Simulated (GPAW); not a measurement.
Planning a run of GPAW 26.7.0 on GeSe (Pnma). The input:

```python
import json
import numpy as np
from gpaw.mpi import world
from gpaw.response.g0w0 import G0W0

gw = G0W0('full.gpw',
    filename='gw',
    kpts=[0],
    bands=(18, 22),
    ecut=60,
    nbands=190,
    integrate_gamma='WS',
    frequencies={'type': 'nonlinear', 'domega0': 0.1, 'omega2': 15.0},
    eta=0.1,
    nblocksmax=True)
gw.calculate()
res = {mode: {k: v for k, v in r.items() if k != 'sigma_eskwn'}
       for mode, r in gw.all_results.items()}

if world.rank == 0:
    with open('result.json', 'w') as f:
        json.dump(res, f, default=lambda x: x.tolist())
```

The database entry behind the starting cell differs from later determinations by our own check (about 0.3 % short), so it need not match the best structure at ambient conditions.

```sh
mpirun -n 8 gpaw python run.py
```

The stored states that it reads are on a 2×4×4 mesh. It takes space group Pnma (No. 62, orthorhombic). The conventional cell has a = 10.790 Å, b = 3.820 Å, c = 4.380 Å, α = 90.00°, β = 90.00°, γ = 90.00°. Nearest to Ge lie 3 Se at 2.54 to 2.58 Å. Nearest to Se lie 3 Ge at 2.54 to 2.58 Å. Farther neighbours and most contacts between anions are not listed.

Question: Estimate wall time and host memory on 8 MPI ranks of Intel Xeon Platinum 8259CL at 2.50GHz (Skylake/Cascade Lake), shared host.

It took 3.9 min; on shared hardware allow 2 min to 7.8 min. Peak host memory was 3.1 GiB.

The screening grows as filled bands × empty bands × pairs of k points, times the square of the screening basis for the matrix.

[Paths, hosts, dates, memory and timing lines, banners, echoed tables and standing remarks are left out of the program output.]

[Logs are printed without paths, hosts, clocks, repeated set-up lines and the standing remarks that a program may print on its own settings, such as how far it seeks lower states.]

[Runs of the session that timed out or met a known fault of the program may be left out.]

[Hosts, paths, dates, database ids (printed as entryN), source tags and the programs' standing remarks are cut or masked in the printed files.]
